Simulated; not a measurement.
# Direct or indirect: MgBr2 sheet (P-3m1)

```
CELL_PARAMETERS angstrom
3.88414 0.00000 0.00000
1.94207 3.36376 0.00000
0.00000 0.00000 18.01000
ATOMIC_POSITIONS crystal
Br 0.66667 0.66667 0.41633
Br 0.33333 0.33333 0.58367
Mg 0.00000 0.00000 0.50000
```

Method: PBE, independent particles, without spin-orbit coupling, line width 0.15 eV (Gaussian). The band structure gives a fundamental gap of 4.76 eV. The spectrum of vertical transitions near the edge:

```json
{"E (eV)": "4.32", "absorbance (%), E ∥ xy": "0.00"}
{"E (eV)": "4.44", "absorbance (%), E ∥ xy": "0.00"}
{"E (eV)": "4.56", "absorbance (%), E ∥ xy": "0.07"}
{"E (eV)": "4.68", "absorbance (%), E ∥ xy": "0.56"}
{"E (eV)": "4.80", "absorbance (%), E ∥ xy": "1.60"}
{"E (eV)": "4.92", "absorbance (%), E ∥ xy": "2.29"}
{"E (eV)": "5.04", "absorbance (%), E ∥ xy": "2.39"}
{"E (eV)": "5.16", "absorbance (%), E ∥ xy": "2.36"}
{"E (eV)": "5.28", "absorbance (%), E ∥ xy": "2.35"}
{"E (eV)": "5.40", "absorbance (%), E ∥ xy": "2.35"}
{"E (eV)": "5.52", "absorbance (%), E ∥ xy": "2.36"}
{"E (eV)": "5.64", "absorbance (%), E ∥ xy": "2.38"}
{"E (eV)": "5.76", "absorbance (%), E ∥ xy": "2.44"}
{"E (eV)": "5.88", "absorbance (%), E ∥ xy": "2.59"}
{"E (eV)": "6.00", "absorbance (%), E ∥ xy": "2.91"}
```

Q: Is the gap direct or indirect, and about where do vertical transitions set in?

A: Direct: the band path has its least direct gap at the fundamental one, 4.76 eV, and the curves rise from there. Lines are broadened by 0.15 eV, which spreads the edge.

Note: cells built here by substitution need not match a known phase.

Wall times of the underlying runs (PBE, MgBr2, 3 atoms, k-mesh 8×8×1, cutoff 420 eV), all on 4 threads of Intel Xeon Platinum 8259CL at 2.50GHz (Skylake/Cascade Lake), shared host:

| run | dense mesh | wall time |
| --- | --- | --- |
| cell relaxation | – | 5.7 s |
| SCF and bands | – | 2.6 s |
| SCF and optical response | 15×15×1 | 19 s |

[Logs are printed without paths, hosts, clocks, repeated set-up lines and the standing remarks that a program may print on its own settings, such as how far it seeks lower states.]
